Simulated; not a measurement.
# EuZn2As2: which magnetic order is lowest

A self-consistent run ends on one state, which hangs on the start. Several orders of EuZn2As2 are therefore started and their energies compared.

Calculated with an electronic-structure code; PBE with U = 6 eV on Eu f; plane-wave spin-polarised DFT, collinear, default PAW files, self-consistent single point.

The experiments to compare with:

“Canted antiferromagnetic order in EuZn2As2 single crystals” (2022, pmc:9427830) reports for EuZn2As2, trigonal, by VSM magnetization (single crystal from Sn flux, 2 K): moment (saturation moment per Eu) 7 μB [field-saturated moment, given as a rounded value matching the Eu2+ expectation].

**1. The structure**

It takes space group P-3m1 (No. 164, trigonal). Conventional cell: a = 4.207 Å, b = 4.207 Å, c = 7.088 Å, α = 90.00°, β = 90.00°, γ = 120.00°. Eu has 6 As at 3.08 Å nearest. Nearest to Zn lie 4 As at 2.53 to 2.59 Å. As has 4 Zn at 2.53 to 2.59 Å and 3 Eu at 3.08 Å nearest. Farther neighbours are not listed.

**2. Order 1, typed as ferro +**

A self-consistent run from these starting moments shows which magnetic state they lead to.

All moments start parallel, the simplest order.

input.yaml reads:

```yaml
crystal:
  lattice:
    - [4.2070070711, 0.0, 0.0]
    - [-2.1035035355, 3.6433749974, 0.0]
    - [0.0, 0.0, 7.0875974526]
  atoms:
    - { symbol: Eu, position: [0.0, 0.0, 0.0], spin: 7.0 }
    - { symbol: Zn, position: [0.66666667, 0.33333333, 0.36750673] }
    - { symbol: Zn, position: [0.33333333, 0.66666667, 0.63249327] }
    - { symbol: As, position: [0.66666667, 0.33333333, 0.73305313] }
    - { symbol: As, position: [0.33333333, 0.66666667, 0.26694687] }
magnetization:
  spin_polarized: true
kpoints:
  mp_grid: { grid: [10, 10, 6] }
hamiltonian:
  xc: pbe
  hubbard: { sites: [{ species: Eu, l: f, u_eff: 6.0 }] }
scf:
  occupations: { method: fermi_dirac, width: 0.15 }
  lower_state_search: "off"
checkpoint:
  write: ground.run
  compress: false
  write_wavefunctions: false
  write_every: 100000
```

Started as:

```console
$ dft run input.yaml --threads 4 --pin off --max-ram 8192MiB --backend cpu --events-out ev --progress --plain --runs-dir out
```

Numbers of over 12 decimals in the logs are rounded to 6 here.

The log of the run:

```text
Eu: projections on atomic orbitals take those of the free atom [Kr 4d10] 4f7 5s2 5p6 5d0 6s2, of charge +0.00 (hamiltonian.pseudopotentials.projection_atoms); the dataset's partial waves leave at most 1.0e-3 of an orbital's norm unspanned inside its sphere
Zn: projections on atomic orbitals take those of the free atom [Ar] 3d10 4s2, of charge +0.00 (hamiltonian.pseudopotentials.projection_atoms); the dataset's partial waves leave at most 6.8e-7 of an orbital's norm unspanned inside its sphere
As: projections on atomic orbitals take those of the free atom [Ar] 3d10 4s2 4p3, of charge +0.00 (hamiltonian.pseudopotentials.projection_atoms); the dataset's partial waves leave at most 1.7e-6 of an orbital's norm unspanned inside its sphere
band count auto-derived: 48, from the close of a first SCF at 47 (N_el = 71.0; filled up to band 36; 47 by the electrons, moments and atoms)
Engine: dft, aarch64-unknown-linux-gnu
Pseudopotentials: kind: paw
Pseudopotential: Eu, paw, valence charge 17, recommended cutoff 420 eV (normal), Eu.paw
Pseudopotential: Zn, paw, valence charge 12, recommended cutoff 420 eV (normal), Zn.paw
Pseudopotential: As, paw, valence charge 15, recommended cutoff 420 eV (normal), As.paw
Functional definition: PBE
  parameter kappa = 0.804
  parameter beta = 0.066725
  exchange = pbe_x(kappa = kappa, mu = beta*pi^2/3)
  correlation = pbe_c(beta = beta)
Crystal: 5 atoms, lattice volume = 108.637 Å³
Basis set: ecut = 420 eV, 2081 PW (Γ)
Bands: 47, of which v1, the nominal top of the filled ones, is band 36 counted from 1 (35 counted from 0)
Symmetry: 12 space group operations
Space group: P-3m1 (ITA 164), of the structure as read, at distance tolerance 4.8e-5 Å
Magnetic group: BNS 164.85 (UNI 1315), of the structure as read, at distance tolerance 4.8e-5 Å
k-points: 72 of 600
Non-local potential: Eu, projectors of the file, l = 0: 3, l = 1: 2, l = 2: 2, l = 3: 3
Non-local potential: Zn, projectors of the file, l = 0: 2, l = 1: 2, l = 2: 3, l = 3: 1
Non-local potential: As, projectors of the file, l = 0: 2, l = 1: 2, l = 2: 3, l = 3: 1
PAW form: soft (Blöchl's): semilocal exchange-correlation on the pseudo side does not see the compensation charge
PAW one-centre angular grid: Eu, 590 points (default); XC on 64 Gauss nodes
PAW one-centre angular grid: Zn, 590 points (default); XC on 64 Gauss nodes
PAW one-centre angular grid: As, 590 points (default); XC on 64 Gauss nodes
Initial density: superposition of atomic densities (chi_scale 0.1, normalization cell)
Starting moments: Σ|m| = 7 μB on 1 of 5 sites
Initial wavefunctions: pseudopotential atomic-orbital guess
Functional: x = pbe(κ = 0.804, μ = 0.219515), c = pbe(β = 0.066725)
SCF iter   1: F=—  HF=-25119.333250 eV  |F-HF|=—  |Δ(HF+E_count)|=         —  Δρ=1.97e-1 (↑1.97e-1 ↓1.50e-1)  dr2=8.22e0  dr2_m=2.95e1  M=7.040 μB ∫|m|=7.629 μB  β_m=1.00  ethr=3.10e-3  ⟨swp⟩=6.0  Hψ=26427  notcnv=0
preconditioner: auto → Kerker (q_TF=auto, 2.542 Å⁻¹)  [metal: Δε(μ)=0.077 eV  Ē_g=10.442 eV  σ=0.150 eV  W_gap=0.13  n_scr=34 (ndim 8)  ℏωp=24.9 eV  f_vac=0.010  D(μ)=0.33/eV (n_scr^D=0)]
spin=Collinear: Kerker preconditioning applied to the charge; magnetization (m = ρ↑ − ρ↓) channel mixes plain (no charge-response kernel on spin).
SCF iter   2: F=—  HF=-25111.715246 eV  |F-HF|=—  |Δ(HF+E_count)|=    7.62e0  Δρ=3.82e-2 (↑3.82e-2 ↓1.99e-2)  dr2=3.41e0  dr2_m=6.04e-1  M=7.006 μB ∫|m|=7.378 μB  β_m=1.00  ethr=3.10e-3  ⟨swp⟩=3.5  Hψ=18957  notcnv=0  defer=27
SCF iter   3: F=—  HF=-25113.741835 eV  |F-HF|=—  |Δ(HF+E_count)|=    2.03e0  Δρ=9.40e-3 (↑9.40e-3 ↓7.67e-3)  dr2=9.66e-1  dr2_m=4.47e-3  M=7.002 μB ∫|m|=7.269 μB  β_m=1.00  ethr=3.10e-3  ⟨swp⟩=3.4  Hψ=14737  notcnv=0  defer=376
SCF iter   4: F=—  HF=-25116.388092 eV  |F-HF|=—  |Δ(HF+E_count)|=    2.65e0  Δρ=7.22e-3 (↑7.22e-3 ↓3.44e-3)  dr2=7.78e-2  dr2_m=1.38e-2  M=6.997 μB ∫|m|=7.222 μB  β_m=0.30  ethr=1.36e-3  ⟨swp⟩=3.8  Hψ=14487  notcnv=0  defer=379
SCF iter   5: F=—  HF=-25118.560348 eV  |F-HF|=—  |Δ(HF+E_count)|=    2.17e0  Δρ=4.72e-3 (↑2.25e-3 ↓4.72e-3)  dr2=4.70e-2  dr2_m=6.88e-3  M=6.998 μB ∫|m|=7.217 μB  β_m=1.00  ethr=1.10e-4  ⟨swp⟩=2.6  Hψ=15542  notcnv=0  defer=355
SCF iter   6: F=—  HF=-25119.279332 eV  |F-HF|=—  |Δ(HF+E_count)|=   7.19e-1  Δρ=2.57e-3 (↑2.57e-3 ↓2.32e-3)  dr2=2.38e-2  dr2_m=2.53e-3  M=6.997 μB ∫|m|=7.202 μB  β_m=1.00  ethr=6.62e-5  ⟨swp⟩=2.5  Hψ=12843  notcnv=0  defer=355
SCF iter   7: F=—  HF=-25119.701237 eV  |F-HF|=—  |Δ(HF+E_count)|=   4.22e-1  Δρ=3.74e-3 (↑3.74e-3 ↓1.01e-3)  dr2=1.32e-2  dr2_m=4.12e-3  M=6.995 μB ∫|m|=7.190 μB  β_m=0.30  ethr=3.35e-5  ⟨swp⟩=2.4  Hψ=14013  notcnv=0  defer=357
SCF iter   8: F=—  HF=-25119.838718 eV  |F-HF|=—  |Δ(HF+E_count)|=   1.37e-1  Δρ=1.23e-3 (↑1.23e-3 ↓1.17e-3)  dr2=2.13e-3  dr2_m=6.93e-4  M=6.997 μB ∫|m|=7.196 μB  β_m=1.00  ethr=1.86e-5  ⟨swp⟩=2.2  Hψ=11591  notcnv=0  defer=357
SCF iter   9: F=—  HF=-25119.910688 eV  |F-HF|=—  |Δ(HF+E_count)|=   7.20e-2  Δρ=6.52e-4 (↑5.87e-4 ↓6.52e-4)  dr2=7.58e-4  dr2_m=1.29e-4  M=6.997 μB ∫|m|=7.196 μB  β_m=1.00  ethr=2.99e-6  ⟨swp⟩=2.2  Hψ=12698  notcnv=0  defer=357
SCF iter  10: F=—  HF=-25119.944579 eV  |F-HF|=—  |Δ(HF+E_count)|=   3.39e-2  Δρ=5.13e-4 (↑5.13e-4 ↓2.93e-4)  dr2=3.91e-4  dr2_m=7.47e-5  M=6.997 μB ∫|m|=7.196 μB  β_m=0.30  ethr=1.07e-6  ⟨swp⟩=2.3  Hψ=11893  notcnv=0  defer=350
[...]
spin-set hold released at iteration 11 (settled: charge residual and site-moment steps within their bounds): the magnetisation degrees of freedom join the quasi-Newton model from the next iteration; the mixer history was flushed
[...]
SCF iter  14: F=—  HF=-25119.975117 eV  |F-HF|=—  |Δ(HF+E_count)|=   1.77e-4  Δρ=1.41e-4 (↑1.41e-4 ↓9.29e-5)  dr2=5.85e-6  dr2_m=1.30e-5  M=6.997 μB ∫|m|=7.194 μB  β_m=0.76  ethr=2.85e-8  ⟨swp⟩=2.7  Hψ=12315  notcnv=0  defer=350
SCF iter  15: F=—  HF=-25119.975127 eV  |F-HF|=—  |Δ(HF+E_count)|=   9.85e-6  Δρ=4.07e-5 (↑4.07e-5 ↓1.93e-5)  dr2=2.24e-6  dr2_m=6.61e-7  M=6.997 μB ∫|m|=7.194 μB  β_m=0.86  ethr=8.23e-9  ⟨swp⟩=2.2  Hψ=11489  notcnv=0  defer=350
SCF iter  16: F=—  HF=-25119.975128 eV  |F-HF|=—  |Δ(HF+E_count)|=   8.55e-7  Δρ=1.19e-5 (↑1.19e-5 ↓1.16e-5)  dr2=8.04e-7  dr2_m=3.25e-9  M=6.997 μB ∫|m|=7.195 μB  β_m=0.72  ethr=3.16e-9  ⟨swp⟩=2.0  Hψ=11491  notcnv=0  defer=350
SCF iter  17: F=—  HF=-25119.975128 eV  |F-HF|=—  |Δ(HF+E_count)|=   1.72e-7  Δρ=6.07e-6 (↑6.07e-6 ↓5.80e-6)  dr2=4.27e-7  dr2_m=3.13e-9  M=6.997 μB ∫|m|=7.195 μB  β_m=0.86  ethr=1.13e-9  ⟨swp⟩=2.5  Hψ=11978  notcnv=0  defer=350
SCF iter  18: F=—  HF=-25119.975128 eV  |F-HF|=—  |Δ(HF+E_count)|=   2.78e-7  Δρ=6.65e-6 (↑6.65e-6 ↓6.65e-6)  dr2=2.36e-7  dr2_m=6.42e-11  M=6.997 μB ∫|m|=7.195 μB  β_m=0.68  ethr=6.01e-10  ⟨swp⟩=2.0  Hψ=10004  notcnv=0  defer=350
SCF iter  19: F=-25119.975128 eV  HF=-25119.975128 eV  |F-HF|=2.61e-8  |Δ(HF+E_count)|=   2.65e-8  Δρ=1.68e-6 (↑1.26e-6 ↓1.68e-6)  dr2=4.32e-8  dr2_m=4.76e-10  M=6.997 μB ∫|m|=7.195 μB  ethr=1.41e-10  ⟨swp⟩=7.8  Hψ=28703  notcnv=0
SCF 1, on 47 bands, converged in 19 iterations: F = -25119.975128 eV; the run's SCF on all bands comes behind
  greatest PAW one-centre occupation: 1.000 electrons in one spin orbital (limit 2), on the Eu atom at site 0 (counted from 0), in its partial waves of l = 0
The result of the SCF on 47 bands, without forces or a stress, told ahead of the SCF on all bands, whose result is the run's:
SCF converged after 19 iterations
Magnetization: 6.9972 μB (38.9986 up, 32.0014 down)
Absolute magnetization: 7.1933 μB (∫|ρ↑−ρ↓|, with the PAW one-centre terms)
Spin contamination: 0.0275 ħ² per cell (⟨S²⟩ above its minimum at these occupations)
Per-site moments (μB) at R_I (Å): [(6.886155, 1.270028), (-0.0059005, 1.044172), (-0.0059005, 1.044172), (-0.027483, 1.044172), (-0.027483, 1.044172)]
Free energy (F): -25119.975128 eV
Harris-Foulkes:  -25119.975128 eV  (|F-HF|=2.61e-8)
Internal energy: -25119.957568 eV  (E = F + TS)
E sigma→0 (E₀):  -25119.966348 eV
Entropy (-TS):   -0.017560 eV (-3.512 meV/atom)
Fermi energy:    10.665492 eV
--- Per-component energies (eV) ---
  E_band       = -380.595781
  E_kinetic    = 822.275362
  E_local      = -8778.184892  (includes V_loc(G=0)·N_el)
  E_nonlocal   = 363.835632
  E_hartree    = 4126.985760
  E_xc         = -611.559647
  E_vxc        = -467.482962  (∫ρ·V_xc dr)
  E_hubbard    = 0.135146  (on-site DFT+U / exact-exchange correction)
  E_vhub       = -20.677984  (the Hubbard potential's part of the band-sum identity)
  E_paw        = -13716.097193  (= ΣΔE_a)
  E_vpaw       = -554.327929  (= ΣTr[D̂ρ^β])
  E_aug_tail   = -0.000645  (compensation charges beyond the density's cutoff)
  E_ewald      = -7327.347093
  E_smearing   = -0.017560  (= −TS)
  E_closure    = 0.000000  (closes the sum)
  Σ components = -25119.975128   (vs F -25119.975128, Δ=0.00e0)
--- Band table (eV; the first three rows and the last of 144) ---
  k-point 0 ↑: bands = [... 32 lower, 8.5583, 8.6414, 8.9042, 8.9042, 10.5980, 10.7028, 10.7028, 11.0030, ... 7 higher]
  k-point 1 ↑: bands = [... 32 lower, 8.5589, 8.6413, 8.9995, 8.9995, 9.8694, 10.5161, 10.5161, 10.8311, ... 7 higher]
  k-point 2 ↑: bands = [... 32 lower, 8.5606, 8.6413, 9.0200, 9.2341, 9.2341, 10.1316, 10.1316, 10.7436, ... 7 higher]
  k-point 71 ↓: bands = [... 32 lower, 12.5722, 12.6981, 14.6709, 14.9596, 15.0739, 15.4748, 16.2860, 16.7626, ... 7 higher]
Bands: 48, of which v1, the nominal top of the filled ones, is band 36 counted from 1 (35 counted from 0)
Initial density: handed on by an earlier stage of this run
Starting moments: Σ|m| = 7 μB on 1 of 5 sites; this step starts from the density that it was given
iter 1 solved again at ethr=2.02e-7 eV; its pass at ethr=3.10e-3 eV (dr2=1.43e-4 eV) is discarded
SCF iter   1: F=—  HF=-25119.975128 eV  |F-HF|=—  |Δ(HF+E_count)|=         —  Δρ=1.63e-6 (↑1.38e-6 ↓1.63e-6)  dr2=4.40e-8  dr2_m=5.29e-10  M=6.997 μB ∫|m|=7.195 μB  β_m=0.30  ethr=2.02e-7  ⟨swp⟩=3.4  Hψ=46661  notcnv=0
eigensolver tolerance schedule: the retry pair's looser diagonalisation over-reported the residual by 3255.82 of it (diagonalisation noise at 0.27 of the residual, at the tolerance the schedule requests for it); recorded, not acted on — ethr = c·dr2/N_el stays at c = 1.0e-1
preconditioner: auto → Kerker (q_TF=auto, 2.542 Å⁻¹)  [metal: Δε(μ)=0.105 eV  Ē_g=12.180 eV  σ=0.150 eV  W_gap=0.17  n_scr=34 (ndim 8)  ℏωp=24.9 eV  f_vac=0.028  D(μ)=0.19/eV (n_scr^D=0)]
spin=Collinear: Kerker preconditioning applied to the charge; magnetization (m = ρ↑ − ρ↓) channel mixes plain (no charge-response kernel on spin).
SCF iter   2: F=—  HF=-25119.975128 eV  |F-HF|=—  |Δ(HF+E_count)|=   5.67e-8  Δρ=1.40e-6 (↑1.20e-6 ↓1.40e-6)  dr2=3.13e-8  dr2_m=4.59e-10  M=6.997 μB ∫|m|=7.195 μB  β_m=0.65  ethr=6.20e-11  ⟨swp⟩=8.0  Hψ=28025  notcnv=0
SCF iter   3: F=-25119.975128 eV  HF=-25119.975128 eV  |F-HF|=4.93e-9  |Δ(HF+E_count)|=   1.28e-9  Δρ=9.48e-7 (↑9.48e-7 ↓9.32e-7)  dr2=6.97e-9  dr2_m=6.82e-11  M=6.997 μB ∫|m|=7.195 μB  ethr=4.41e-11  ⟨swp⟩=1.4  Hψ=19570  notcnv=0
SCF 2 converged in 3 iterations: F = -25119.975128 eV  dr2 = 6.97e-9
SCF converged after 22 iterations (19 of them on 47 bands)
Magnetization: 6.9972 μB (38.9986 up, 32.0014 down)
Absolute magnetization: 7.1933 μB (∫|ρ↑−ρ↓|, with the PAW one-centre terms)
Spin contamination: 0.0275 ħ² per cell (⟨S²⟩ above its minimum at these occupations)
Per-site moments (μB) at R_I (Å): [(6.886142, 1.270028), (-0.0058997, 1.044172), (-0.0058997, 1.044172), (-0.027482, 1.044172), (-0.027482, 1.044172)]
Free energy (F): -25119.975128 eV
Harris-Foulkes:  -25119.975128 eV  (|F-HF|=4.93e-9)
Internal energy: -25119.957567 eV  (E = F + TS)
E sigma→0 (E₀):  -25119.966348 eV
Entropy (-TS):   -0.017560 eV (-3.512 meV/atom)
Fermi energy:    10.665515 eV
--- Per-component energies (eV) ---
  E_band       = -380.592349
  E_kinetic    = 822.275266
  E_local      = -8778.181269  (includes V_loc(G=0)·N_el)
  E_nonlocal   = 363.834836
  E_hartree    = 4126.983244
  E_xc         = -611.559738
  E_vxc        = -467.483095  (∫ρ·V_xc dr)
  E_hubbard    = 0.135161  (on-site DFT+U / exact-exchange correction)
  E_vhub       = -20.677934  (the Hubbard potential's part of the band-sum identity)
  E_paw        = -13716.097330  (= ΣΔE_a)
  E_vpaw       = -554.328358  (= ΣTr[D̂ρ^β])
  E_aug_tail   = -0.000645  (compensation charges beyond the density's cutoff)
  E_ewald      = -7327.347093
  E_smearing   = -0.017560  (= −TS)
  E_closure    = 0.000000  (closes the sum)
  Σ components = -25119.975128   (vs F -25119.975128, Δ=0.00e0)
--- Band table (eV; the first three rows and the last of 144) ---
  k-point 0 ↑: bands = [... 32 lower, 8.5586, 8.6416, 8.9042, 8.9042, 10.5980, 10.7028, 10.7028, 11.0031, ... 8 higher]
  k-point 1 ↑: bands = [... 32 lower, 8.5592, 8.6416, 8.9995, 8.9995, 9.8694, 10.5162, 10.5162, 10.8311, ... 8 higher]
  k-point 2 ↑: bands = [... 32 lower, 8.5609, 8.6416, 9.0201, 9.2342, 9.2342, 10.1316, 10.1316, 10.7436, ... 8 higher]
  k-point 71 ↓: bands = [... 32 lower, 12.5723, 12.6981, 14.6709, 14.9597, 15.0739, 15.4749, 16.2861, 16.7626, ... 8 higher]
Occupation matrices written to <dir>
```

Run time: 28 s. Hardware: 4 threads of Arm Neoverse V2, shared host; peak memory 0.94 GiB.

Site moment by atom:

| atom | site moment (μB) |
| --- | --- |
| Eu1 | 6.89 |
| Zn2 | -0.01 |
| Zn3 | -0.01 |
| As4 | -0.03 |
| As5 | -0.03 |

The run ends ferromagnetic, with moments up to 6.89 μB.

(Part 1 of 2 ends here.)

[Logs and program files are shortened in this print: banners, set-up blocks, solver, clock and traceback lines can be left out without a mark of their own.]

[Logs are printed without paths, hosts, clocks, repeated set-up lines and the standing remarks that a program may print on its own settings, such as how far it seeks lower states.]

[Hosts, paths, dates, database ids (printed as entryN), source tags and the programs' standing remarks are cut or masked in the printed files.]

[Where a cell is said to come from a database of computed structures, the database is the Materials Project.]
